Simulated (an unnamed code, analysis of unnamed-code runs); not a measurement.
# CaZn2P2 (P-3m1), nudged elastic band: V_P hop (4.2 Å) (q = +3)

How high is the barrier when P changes place in CaZn2P2 (P-3m1)? The case: V_P hop (4.2 Å), charge +3, in a cell of 40 host atoms with 1 P taken out.

Main program and level: unnamed code; plane-wave PAW DFT, LDA; nudged elastic band between two relaxed defect structures at fixed charge in a uniform background.

## Step 1: The starting structure

The cell holds 39 atoms: 8 Ca, 16 Zn and 15 P. Its edges and angles: a = 7.880 Å, b = 7.880 Å, c = 13.284 Å, α = 90.0°, β = 90.0°, γ = 120.0°. It derives from CaZn2P2 (space group P-3m1). Nearest the centre at fractional (0.500, 0.750, 0.499): Ca25 at 1.97 Å, Ca35 at 1.97 Å, P39 at 2.08 Å, Zn31 at 2.67 Å, Zn17 at 2.69 Å, Ca15 at 3.41 Å, Ca6 at 3.41 Å, P23 at 3.47 Å. The cell carries charge +3.

The cell's shortest repeat is 7.9 Å.

## Step 2: Relaxation of the start point, charge +3

A barrier is counted from a minimum, so both ends are relaxed first. Small random displacements break the symmetry of the ideal sites, so that the defect can distort if it gains by it. The charge of +3 is set by the electron count, and a uniform background keeps the cell neutral. A width of 0.01 eV lets levels that lie close at the Fermi energy share an electron.

A first try with fixed occupations did not converge, so this run has a small smearing.

File qp3.start_smeared/input.yaml:

```yaml
crystal:
  lattice:
    - [7.88024454, 6.0e-08, 0.0]
    - [-3.94012232, 6.82449193, 0.0]
    - [0.0, 0.0, 13.28416606]
  atoms:
    - { symbol: Ca, position: [0.0, 0.0, 0.0] }
    - { symbol: Zn, position: [0.16666667, 0.33333333, 0.3170457] }
    - { symbol: Zn, position: [0.33333333, 0.16666667, 0.1829543] }
    - { symbol: P, position: [0.33333333, 0.16666667, 0.36951908] }
    - { symbol: P, position: [0.16666667, 0.33333333, 0.13048092] }
    - { symbol: Ca, position: [0.0, 0.0, 0.5] }
    - { symbol: Zn, position: [0.16666667, 0.33333333, 0.8170457] }
    - { symbol: Zn, position: [0.33333333, 0.16666667, 0.6829543] }
    - { symbol: P, position: [0.33333333, 0.16666667, 0.86951908] }
    - { symbol: P, position: [0.16666667, 0.33333333, 0.63048092] }
    - { symbol: Ca, position: [0.0, 0.5, 0.0] }
    - { symbol: Zn, position: [0.16666667, 0.83333333, 0.3170457] }
    - { symbol: Zn, position: [0.33333333, 0.66666667, 0.1829543] }
    - { symbol: P, position: [0.16666667, 0.83333333, 0.13048092] }
    - { symbol: Ca, position: [0.0, 0.5, 0.5] }
    - { symbol: Zn, position: [0.16666667, 0.83333333, 0.8170457] }
    - { symbol: Zn, position: [0.33333333, 0.66666667, 0.6829543] }
    - { symbol: P, position: [0.33333333, 0.66666667, 0.86951908] }
    - { symbol: P, position: [0.16666667, 0.83333333, 0.63048092] }
    - { symbol: Ca, position: [0.5, 0.0, 0.0] }
    - { symbol: Zn, position: [0.66666667, 0.33333333, 0.3170457] }
    - { symbol: Zn, position: [0.83333333, 0.16666667, 0.1829543] }
    - { symbol: P, position: [0.83333333, 0.16666667, 0.36951908] }
    - { symbol: P, position: [0.66666667, 0.33333333, 0.13048092] }
    - { symbol: Ca, position: [0.5, 0.0, 0.5] }
    - { symbol: Zn, position: [0.66666667, 0.33333333, 0.8170457] }
    - { symbol: Zn, position: [0.83333333, 0.16666667, 0.6829543] }
    - { symbol: P, position: [0.83333333, 0.16666667, 0.86951908] }
    - { symbol: P, position: [0.66666667, 0.33333333, 0.63048092] }
    - { symbol: Ca, position: [0.5, 0.5, 0.0] }
    - { symbol: Zn, position: [0.66666667, 0.83333333, 0.3170457] }
    - { symbol: Zn, position: [0.83333333, 0.66666667, 0.1829543] }
    - { symbol: P, position: [0.83333333, 0.66666667, 0.36951908] }
    - { symbol: P, position: [0.66666667, 0.83333333, 0.13048092] }
    - { symbol: Ca, position: [0.5, 0.5, 0.5] }
    - { symbol: Zn, position: [0.66666667, 0.83333333, 0.8170457] }
    - { symbol: Zn, position: [0.83333333, 0.66666667, 0.6829543] }
    - { symbol: P, position: [0.83333333, 0.66666667, 0.86951908] }
    - { symbol: P, position: [0.66666667, 0.83333333, 0.63048092] }
total_charge: 3
basis:
  ecutwfc: 420
  xc_grid: 2
hamiltonian:
  xc: lda
kpoints:
  mp_grid: { grid: [1, 1, 1] }
scf:
  occupations: { method: fermi_dirac, width: 0.01 }
  max_iter: 60
output:
  forces: true
relax:
  f_tol: 0.02
  max_steps: 70
  random_displacement: { amplitude: 0.03, seed: 739 }
```

Command:

```console
> dft run input.yaml --threads 4 --pin off --max-ram 7536MiB --backend cpu --events-out ev --progress --plain --runs-dir out
```

Numbers of over 12 decimals in the logs are rounded to 6 here.

What it wrote:

```text
[... repeated set-up lines and file paths are left out, and long positions are rounded to six places ...]
The last accepted step is kept in <dir> (removed where the run ends without a failure and the disk answers)
Engine: dft, aarch64-unknown-linux-gnu
Pseudopotentials: kind: paw
Pseudopotential: Ca, paw, valence charge 10, recommended cutoff 420 eV (normal), Ca.paw
Pseudopotential: Zn, paw, valence charge 12, recommended cutoff 420 eV (normal), Zn.paw
Pseudopotential: P, paw, valence charge 5, recommended cutoff 420 eV (normal), P.paw
Functional definition: SPW92
  exchange = slater_x
  correlation = pw_c
Crystal: 39 atoms, lattice volume = 714.405 Å³
Basis set: ecut = 420 eV, 13959 PW (Γ), exchange–correlation on 108×108×180 points (8 copies of the dense FFT grid, shifted against one another)
Bands: 211, of which v1, the nominal top of the filled ones, is band 172 counted from 1 (171 counted from 0)
Symmetry: 1 space group operations
k-points: 1
Non-local potential: Ca, projectors of the file, l = 0: 3, l = 1: 2, l = 2: 2
Non-local potential: Zn, projectors of the file, l = 0: 2, l = 1: 2, l = 2: 3, l = 3: 1
Non-local potential: P, projectors of the file, l = 0: 2, l = 1: 2, l = 2: 2
PAW form: soft (Blöchl's): semilocal exchange-correlation on the pseudo side does not see the compensation charge
PAW frozen core: Ca, regenerated for the run's functional, and the local potential with it (the file was generated under x = pbe(κ = 0.804, μ = 0.219515), c = pbe(β = 0.066725))
PAW frozen core: Zn, regenerated for the run's functional, and the local potential with it (the file was generated under x = pbe(κ = 0.804, μ = 0.219515), c = pbe(β = 0.066725))
PAW frozen core: P, regenerated for the run's functional, and the local potential with it (the file was generated under x = pbe(κ = 0.804, μ = 0.219515), c = pbe(β = 0.066725))
PAW one-centre angular grid: Ca, 110 points (default); XC on 64 Gauss nodes
PAW one-centre angular grid: Zn, 590 points (default); XC on 64 Gauss nodes
PAW one-centre angular grid: P, 110 points (default); XC on 64 Gauss nodes
Initial density: superposition of atomic densities (neutral atoms scaled as one to the charged cell's electrons: chi_scale 0, normalization atom), corrected by the library's trained network
Initial wavefunctions: pseudopotential atomic-orbital guess
Functional: x = slater, c = lda
SCF iter   1: F=—  HF=-77053.270580 eV  |F-HF|=—  |Δ(HF+E_count)|=         —  Δρ=3.43e-2  dr2=7.40e0  ethr=1.77e-3  ⟨swp⟩=10.0  Hψ=1103  notcnv=0  defer=25
preconditioner: auto → Resta (q_TF=auto, 2.415 Å⁻¹)  ε∞=5.6  [insulator: Δε(μ)=0.029 eV  Ē_g=11.687 eV  σ=0.010 eV  W_gap=0.62  n_scr=148 (ndim 8)  ℏωp=25.2 eV  f_vac=0.004  D(μ)=64.96/eV (n_scr^D=784)  ε∞_Penn≈5.6]
SCF iter   2: F=—  HF=-77051.290131 eV  |F-HF|=—  |Δ(HF+E_count)|=    1.98e0  Δρ=5.85e-3  dr2=4.19e-1  ethr=1.77e-3  ⟨swp⟩=3.0  Hψ=385  notcnv=0  defer=30
SCF iter   3: F=—  HF=-77050.994450 eV  |F-HF|=—  |Δ(HF+E_count)|=   2.96e-1  Δρ=5.88e-3  dr2=3.65e-1  ethr=1.22e-4  ⟨swp⟩=2.0  Hψ=386  notcnv=0  defer=30
SCF iter   4: F=—  HF=-77050.922267 eV  |F-HF|=—  |Δ(HF+E_count)|=   7.22e-2  Δρ=2.61e-3  dr2=4.41e-2  ethr=1.06e-4  ⟨swp⟩=3.0  Hψ=320  notcnv=0  defer=30
SCF iter   5: F=—  HF=-77050.929663 eV  |F-HF|=—  |Δ(HF+E_count)|=   7.40e-3  Δρ=1.01e-3  dr2=1.04e-2  ethr=1.28e-5  ⟨swp⟩=2.0  Hψ=377  notcnv=0  defer=30
SCF iter   6: F=—  HF=-77050.927755 eV  |F-HF|=—  |Δ(HF+E_count)|=   1.91e-3  Δρ=4.46e-4  dr2=2.90e-3  ethr=3.01e-6  ⟨swp⟩=2.0  Hψ=308  notcnv=0  defer=30
SCF iter   7: F=—  HF=-77050.928154 eV  |F-HF|=—  |Δ(HF+E_count)|=   3.99e-4  Δρ=2.80e-4  dr2=9.85e-4  ethr=8.43e-7  ⟨swp⟩=2.0  Hψ=315  notcnv=0  defer=30
SCF iter   8: F=—  HF=-77050.927908 eV  |F-HF|=—  |Δ(HF+E_count)|=   2.47e-4  Δρ=1.61e-4  dr2=3.06e-4  ethr=2.86e-7  ⟨swp⟩=2.0  Hψ=307  notcnv=0  defer=30
SCF iter   9: F=—  HF=-77050.927838 eV  |F-HF|=—  |Δ(HF+E_count)|=   6.95e-5  Δρ=5.45e-5  dr2=8.83e-5  ethr=8.89e-8  ⟨swp⟩=2.0  Hψ=304  notcnv=0  defer=30
SCF iter  10: F=—  HF=-77050.927825 eV  |F-HF|=—  |Δ(HF+E_count)|=   1.27e-5  Δρ=1.68e-5  dr2=1.75e-5  ethr=2.57e-8  ⟨swp⟩=2.0  Hψ=263  notcnv=0  defer=30
SCF iter  11: F=-77050.927817 eV  HF=-77050.927824 eV  |F-HF|=6.94e-6  |Δ(HF+E_count)|=   1.33e-6  Δρ=1.53e-5  dr2=6.83e-6  ethr=2.91e-9  ⟨swp⟩=4.0  Hψ=675  notcnv=0
SCF 1 converged in 11 iterations: F = -77050.927817 eV  dr2 = 6.83e-6
  greatest PAW one-centre occupation: 0.996 electrons in one spin orbital (limit 2), on the Ca atom at site 34 (counted from 0), in its partial waves of l = 0
relax step   1: F+E_penalty+E_count = -77050.92781708 eV  Δ(F+E_penalty+E_count) = +0.000e0 eV  max|allowed force component| = 5.788e-1 eV/Å  Δτ_max = 0.0000 Å  (11 SCF iters, dr2 threshold 1.00e-5 eV, accepted)
[... the SCF cycles and remarks between the steps are left out from here to the last step ...]
relax step   2: F+E_penalty+E_count = -77051.18249004 eV  Δ(F+E_penalty+E_count) = -2.547e-1 eV  max|allowed force component| = 6.047e-1 eV/Å  Δτ_max = 0.1948 Å  (10 SCF iters, dr2 threshold 2.09e-5 eV, accepted)
relax step   3: F+E_penalty+E_count = -77051.39457422 eV  Δ(F+E_penalty+E_count) = -2.121e-1 eV  max|allowed force component| = 2.553e-1 eV/Å  Δτ_max = 0.2000 Å  (8 SCF iters, dr2 threshold 2.29e-5 eV, accepted)
relax step   4: F+E_penalty+E_count = -77051.41396123 eV  Δ(F+E_penalty+E_count) = -1.939e-2 eV  max|allowed force component| = 1.414e-1 eV/Å  Δτ_max = 0.1270 Å  (8 SCF iters, dr2 threshold 1.16e-5 eV, accepted)
relax step   5: F+E_penalty+E_count = -77051.43980426 eV  Δ(F+E_penalty+E_count) = -2.584e-2 eV  max|allowed force component| = 4.100e-2 eV/Å  Δτ_max = 0.0567 Å  (10 SCF iters, dr2 threshold 3.56e-6 eV, accepted)
SCF iter   1: F=—  HF=-77051.445486 eV  |F-HF|=—  |Δ(HF+E_count)|=         —  Δρ=1.05e-3  dr2=3.09e-2  ethr=2.69e-5  ⟨swp⟩=4.0  Hψ=416  notcnv=0  defer=30
SCF iter   2: F=—  HF=-77051.442980 eV  |F-HF|=—  |Δ(HF+E_count)|=   2.51e-3  Δρ=4.59e-4  dr2=1.19e-2  ethr=8.99e-6  ⟨swp⟩=1.0  Hψ=243  notcnv=0  defer=30
SCF iter   3: F=—  HF=-77051.442029 eV  |F-HF|=—  |Δ(HF+E_count)|=   9.51e-4  Δρ=3.20e-4  dr2=4.79e-3  ethr=3.45e-6  ⟨swp⟩=1.0  Hψ=181  notcnv=0  defer=30
SCF iter   4: F=—  HF=-77051.441558 eV  |F-HF|=—  |Δ(HF+E_count)|=   4.71e-4  Δρ=1.57e-4  dr2=1.34e-3  ethr=1.39e-6  ⟨swp⟩=2.0  Hψ=182  notcnv=0  defer=30
SCF iter   5: F=—  HF=-77051.441431 eV  |F-HF|=—  |Δ(HF+E_count)|=   1.27e-4  Δρ=1.48e-4  dr2=4.78e-4  ethr=3.90e-7  ⟨swp⟩=2.0  Hψ=297  notcnv=0  defer=30
SCF iter   6: F=—  HF=-77051.441342 eV  |F-HF|=—  |Δ(HF+E_count)|=   8.93e-5  Δρ=6.38e-5  dr2=1.13e-4  ethr=1.39e-7  ⟨swp⟩=2.0  Hψ=299  notcnv=0  defer=30
SCF iter   7: F=—  HF=-77051.441311 eV  |F-HF|=—  |Δ(HF+E_count)|=   3.06e-5  Δρ=2.55e-5  dr2=1.44e-5  ethr=3.29e-8  ⟨swp⟩=2.0  Hψ=227  notcnv=0  defer=30
SCF iter   8: F=—  HF=-77051.441838 eV  |F-HF|=—  |Δ(HF+E_count)|=   5.27e-4  Δρ=1.88e-5  dr2=3.73e-6  ethr=4.19e-9  ⟨swp⟩=2.0  Hψ=307  notcnv=0  defer=30
SCF iter   9: F=—  HF=-77051.441838 eV  |F-HF|=—  |Δ(HF+E_count)|=   4.97e-7  Δρ=1.27e-5  dr2=1.24e-6  ethr=1.08e-9  ⟨swp⟩=2.0  Hψ=327  notcnv=0  defer=30
SCF iter  10: F=—  HF=-77051.441837 eV  |F-HF|=—  |Δ(HF+E_count)|=   4.67e-7  Δρ=2.75e-6  dr2=1.89e-7  ethr=3.59e-10  ⟨swp⟩=2.0  Hψ=307  notcnv=0  defer=30
SCF iter  11: F=-77051.441837 eV  HF=-77051.441837 eV  |F-HF|=2.68e-8  |Δ(HF+E_count)|=   2.72e-8  Δρ=1.30e-6  dr2=3.91e-8  ethr=2.91e-11  ⟨swp⟩=4.0  Hψ=582  notcnv=0
SCF 6 converged in 11 iterations: F = -77051.441837 eV  dr2 = 3.91e-8
relax step   6: F+E_penalty+E_count = -77051.44183712 eV  Δ(F+E_penalty+E_count) = -2.033e-3 eV  max|allowed force component| = 1.372e-2 eV/Å  Δτ_max = 0.0184 Å  (11 SCF iters, accepted)
SCF converged after 11 iterations
Free energy (F): -77051.441837 eV
Harris-Foulkes:  -77051.441837 eV  (|F-HF|=2.68e-8)
Internal energy: -77051.414142 eV  (E = F + TS)
E sigma→0 (E₀):  -77051.427990 eV
Entropy (-TS):   -0.027695 eV (-0.710 meV/atom)
Fermi energy:    8.699181 eV
--- Per-component energies (eV) ---
  E_band       = -445.336517
  E_kinetic    = 5400.045287
  E_local      = -36707.649857  (includes V_loc(G=0)·N_el)
  E_nonlocal   = 10892.888113
  E_hartree    = 15035.138454
  E_xc         = -4168.647682
  E_vxc        = -3130.792806  (∫ρ·V_xc dr)
  E_paw        = -42700.173750  (= ΣΔE_a)
  E_vpaw       = -6970.093900  (= ΣTr[D̂ρ^β])
  E_aug_tail   = -0.005758  (compensation charges beyond the density's cutoff)
  E_ewald      = -24831.948808
  E_core_change = 28.939860  (= ΣΔE_core)
  E_smearing   = -0.027695  (= −TS)
  E_closure    = 0.000000  (closes the sum)
  E_deformation_potential = 45.734191  (in the stress; not in F)
  Σ components = -77051.441837   (vs F -77051.441837, Δ=0.00e0)
--- Forces (eV/Å), atoms counted from 1 ---
  atom   1  Ca     0.00138861     0.00137974     0.00846606
  atom   2  Zn    -0.00211016    -0.00567503    -0.00205260
  atom   3  Zn    -0.00616527    -0.00154399    -0.00365396
  atom   4  P      0.00672210     0.00310153     0.00507253
  atom   5  P      0.00136422     0.00336018    -0.00337009
  atom   6  Ca     0.00100875    -0.00000142     0.00251080
  atom   7  Zn    -0.00298797    -0.00505830     0.00395322
  atom   8  Zn     0.00084807    -0.00119586     0.00057723
  atom   9  P      0.00062308     0.00091357    -0.00231908
  atom  10  P     -0.00411050    -0.00075090    -0.00256904
  atom  11  Ca     0.00328952     0.00007250     0.00200762
  atom  12  Zn    -0.00606703     0.00047302    -0.00044881
  atom  13  Zn    -0.00026821    -0.00096223     0.00135285
  atom  14  P      0.00039394    -0.00047584    -0.00251555
  atom  15  Ca    -0.00272492    -0.00157054    -0.00522015
  atom  16  Zn    -0.00488449     0.00028504     0.00200463
  atom  17  Zn     0.00362110     0.00142274     0.00723953
  atom  18  P      0.00143699    -0.00053350     0.00012656
  atom  19  P     -0.00661118    -0.00036883    -0.00155484
  atom  20  Ca     0.00032584    -0.00255339     0.00109930
  atom  21  Zn    -0.00318340    -0.00350712     0.00609003
  atom  22  Zn     0.00420627    -0.00211771    -0.00106775
  atom  23  P     -0.00278805     0.00345751     0.00464507
  atom  24  P      0.00086064    -0.00231851     0.00333075
  atom  25  Ca    -0.00184910     0.00519160    -0.00504558
  atom  26  Zn    -0.00187664    -0.00304639    -0.00422014
  atom  27  Zn     0.00960676    -0.00098808     0.00021870
  atom  28  P      0.00236619     0.00090421    -0.00138902
  atom  29  P     -0.00255711     0.00086030    -0.01370864
  atom  30  Ca    -0.00236018    -0.00043840     0.00300608
  atom  31  Zn     0.00076049    -0.00044049    -0.00085639
  atom  32  Zn    -0.00071240     0.00645328    -0.00351191
  atom  33  P      0.00249707     0.00040689     0.00334225
  atom  34  P      0.00023549    -0.00082416     0.00000555
  atom  35  Ca     0.00427057    -0.00432779    -0.00491502
  atom  36  Zn    -0.00052809    -0.00022321     0.00420306
  atom  37  Zn     0.00450448     0.00673835     0.00239880
  atom  38  P      0.00175326     0.00390398    -0.00152015
  atom  39  P     -0.00029852    -0.00000680    -0.00132513
  max |Σ_I F_I| component: 3.87e-4 eV/Å
--- Relaxed structure (6 steps of the walk, 6 accepted, 0 SCFs on fresh bases) ---
  F+E_penalty+E_count = -77051.44183712 eV   max|allowed force component| = 1.372e-2 eV/Å
  atoms:
    - { symbol: Ca, position: [0.000127, 8.835799933344859e-5, 0.006815] }
    - { symbol: Zn, position: [0.167883, 0.335381, 0.311935] }
    - { symbol: Zn, position: [0.332186, 0.166036, 0.187582] }
    - { symbol: P, position: [0.334946, 0.167526, 0.370477] }
    - { symbol: P, position: [0.170396, 0.340475, 0.127574] }
    - { symbol: Ca, position: [0.000137, 8.352730755738784e-5, 0.494652] }
    - { symbol: Zn, position: [0.166593, 0.332639, 0.808377] }
    - { symbol: Zn, position: [0.330335, 0.165226, 0.688978] }
    - { symbol: P, position: [0.329299, 0.164905, 0.873434] }
    - { symbol: P, position: [0.167104, 0.334044, 0.622392] }
    - { symbol: Ca, position: [0.004025, 0.502244, 0.001170] }
    - { symbol: Zn, position: [0.167829, 0.832521, 0.311971] }
    - { symbol: Zn, position: [0.333486, 0.666710, 0.199754] }
    - { symbol: P, position: [0.170626, 0.830135, 0.127601] }
    - { symbol: Ca, position: [-0.010917, 0.494540, 0.506044] }
    - { symbol: Zn, position: [0.166465, 0.834776, 0.808307] }
    - { symbol: Zn, position: [0.333343, 0.666684, 0.685885] }
    - { symbol: P, position: [0.333946, 0.667417, 0.867428] }
    - { symbol: P, position: [0.167302, 0.833042, 0.622255] }
    - { symbol: Ca, position: [0.498573, -0.003080, 0.001242] }
    - { symbol: Zn, position: [0.667048, 0.333621, 0.307402] }
    - { symbol: Zn, position: [0.834088, 0.166069, 0.187474] }
    - { symbol: P, position: [0.832899, 0.167523, 0.370439] }
    - { symbol: P, position: [0.667164, 0.334001, 0.119814] }
    - { symbol: Ca, position: [0.505830, 0.011347, 0.505998] }
    - { symbol: Zn, position: [0.667157, 0.333899, 0.818002] }
    - { symbol: Zn, position: [0.834816, 0.165292, 0.689001] }
    - { symbol: P, position: [0.835906, 0.164999, 0.873406] }
    - { symbol: P, position: [0.666745, 0.333441, 0.631566] }
    - { symbol: Ca, position: [0.498489, 0.502200, 0.001145] }
    - { symbol: Zn, position: [0.665403, 0.832707, 0.311862] }
    - { symbol: Zn, position: [0.834179, 0.668133, 0.187540] }
    - { symbol: P, position: [0.832805, 0.665337, 0.370539] }
    - { symbol: P, position: [0.659747, 0.830092, 0.127508] }
    - { symbol: Ca, position: [0.505664, 0.494625, 0.506021] }
    - { symbol: Zn, position: [0.668978, 0.834862, 0.808261] }
    - { symbol: Zn, position: [0.834901, 0.669774, 0.688884] }
    - { symbol: P, position: [0.835734, 0.671113, 0.873281] }
    - { symbol: P, position: [0.665951, 0.833061, 0.622258] }
```

Elapsed: 20 s, on 4 threads of Arm Neoverse V2, shared host; peak memory 0.75 GiB; 74 s of CPU time.

Step by step:

```csv
step,energy less that of the first step (eV),largest force component (eV/Å)
1,0.0000,0.5788
2,-0.2547,0.6047
3,-0.4668,0.2553
4,-0.4861,0.1414
5,-0.5120,0.0410
6,-0.5140,0.0137
```

The atoms that moved most (Å, from the sites as typed, ahead of the random displacement, the mean shift of all atoms taken out):

```csv
atom,dx,dy,dz,length
Zn13,0.000,-0.001,0.225,0.225
P24,0.000,0.003,-0.140,0.140
Zn21,0.001,0.000,-0.126,0.126
Zn36,0.011,0.009,-0.115,0.115
Zn16,-0.008,0.008,-0.114,0.115
Zn7,0.001,-0.007,-0.113,0.113
Ca15,-0.066,-0.039,0.082,0.112
Ca25,0.000,0.076,0.082,0.111
```

The relaxed structure:

```xyz
39
Lattice="7.8802 0.0000 0.0000 -3.9401 6.8245 0.0000 0.0000 0.0000 13.2842" Properties=species:S:1:pos:R:3 pbc="T T T"
Ca    0.0007    0.0006    0.0905
Zn    0.0015    2.2888    4.1438
Zn    1.9635    1.1331    2.4919
P     1.9794    1.1433    4.9215
P     0.0013    2.3236    1.6947
Ca    0.0008    0.0006    6.5710
Zn    0.0022    2.2701   10.7386
Zn    1.9521    1.1276    9.1525
P     1.9452    1.1254   11.6028
P     0.0006    2.2797    8.2680
Ca   -1.9472    3.4276    0.0155
Zn   -1.9577    5.6815    4.1443
Zn    0.0010    4.5500    2.6536
P    -1.9263    5.6653    1.6951
Ca   -2.0346    3.3750    6.7224
Zn   -1.9773    5.6969   10.7377
Zn    0.0000    4.5498    9.1114
P     0.0019    4.5548   11.5231
P    -1.9639    5.6851    8.2661
Ca    3.9410   -0.0210    0.0165
Zn    3.9420    2.2768    4.0836
Zn    5.9185    1.1333    2.4904
P     5.9034    1.1433    4.9210
P     3.9414    2.2794    1.5916
Ca    3.9414    0.0774    6.7218
Zn    3.9418    2.2787   10.8665
Zn    5.9273    1.1280    9.1528
P     5.9370    1.1260   11.6025
P     3.9403    2.2756    8.3898
Ca    1.9495    3.4273    0.0152
Zn    1.9626    5.6828    4.1428
Zn    3.9410    4.5597    2.4913
P     3.9412    4.5406    4.9223
P     1.9283    5.6650    1.6938
Ca    2.0359    3.3756    6.7221
Zn    1.9823    5.6975   10.7371
Zn    3.9402    4.5709    9.1512
P     3.9415    4.5800   11.6008
P     1.9655    5.6852    8.2662
```

Neighbours of P39 at the end:

```csv
atom,distance (Å)
Zn17,2.422
Zn37,2.434
Zn27,2.435
Zn36,2.471
Ca35,2.779
Ca25,2.779
Ca6,2.842
P19,3.929
P10,3.932
P29,3.942
P18,3.967
```

This step gave:

```
free energy                                                                                       : -77051.4418 eV
smearing term TS                                                                                  : 0.02769 eV
largest move from the ideal geometry of this structure, a common shift of the far atoms taken out : 0.2139 Å
```

The relaxation gained 0.514 eV and ended with a largest force component of 0.014 eV/Å.

(Continued in part 2 of 4.)

[Logs are printed without paths, hosts, clocks, repeated set-up lines and the standing remarks that a program may print on its own settings, such as how far it seeks lower states.]

[Hosts, paths, dates, database ids (printed as entryN), source tags and the programs' standing remarks are cut or masked in the printed files.]
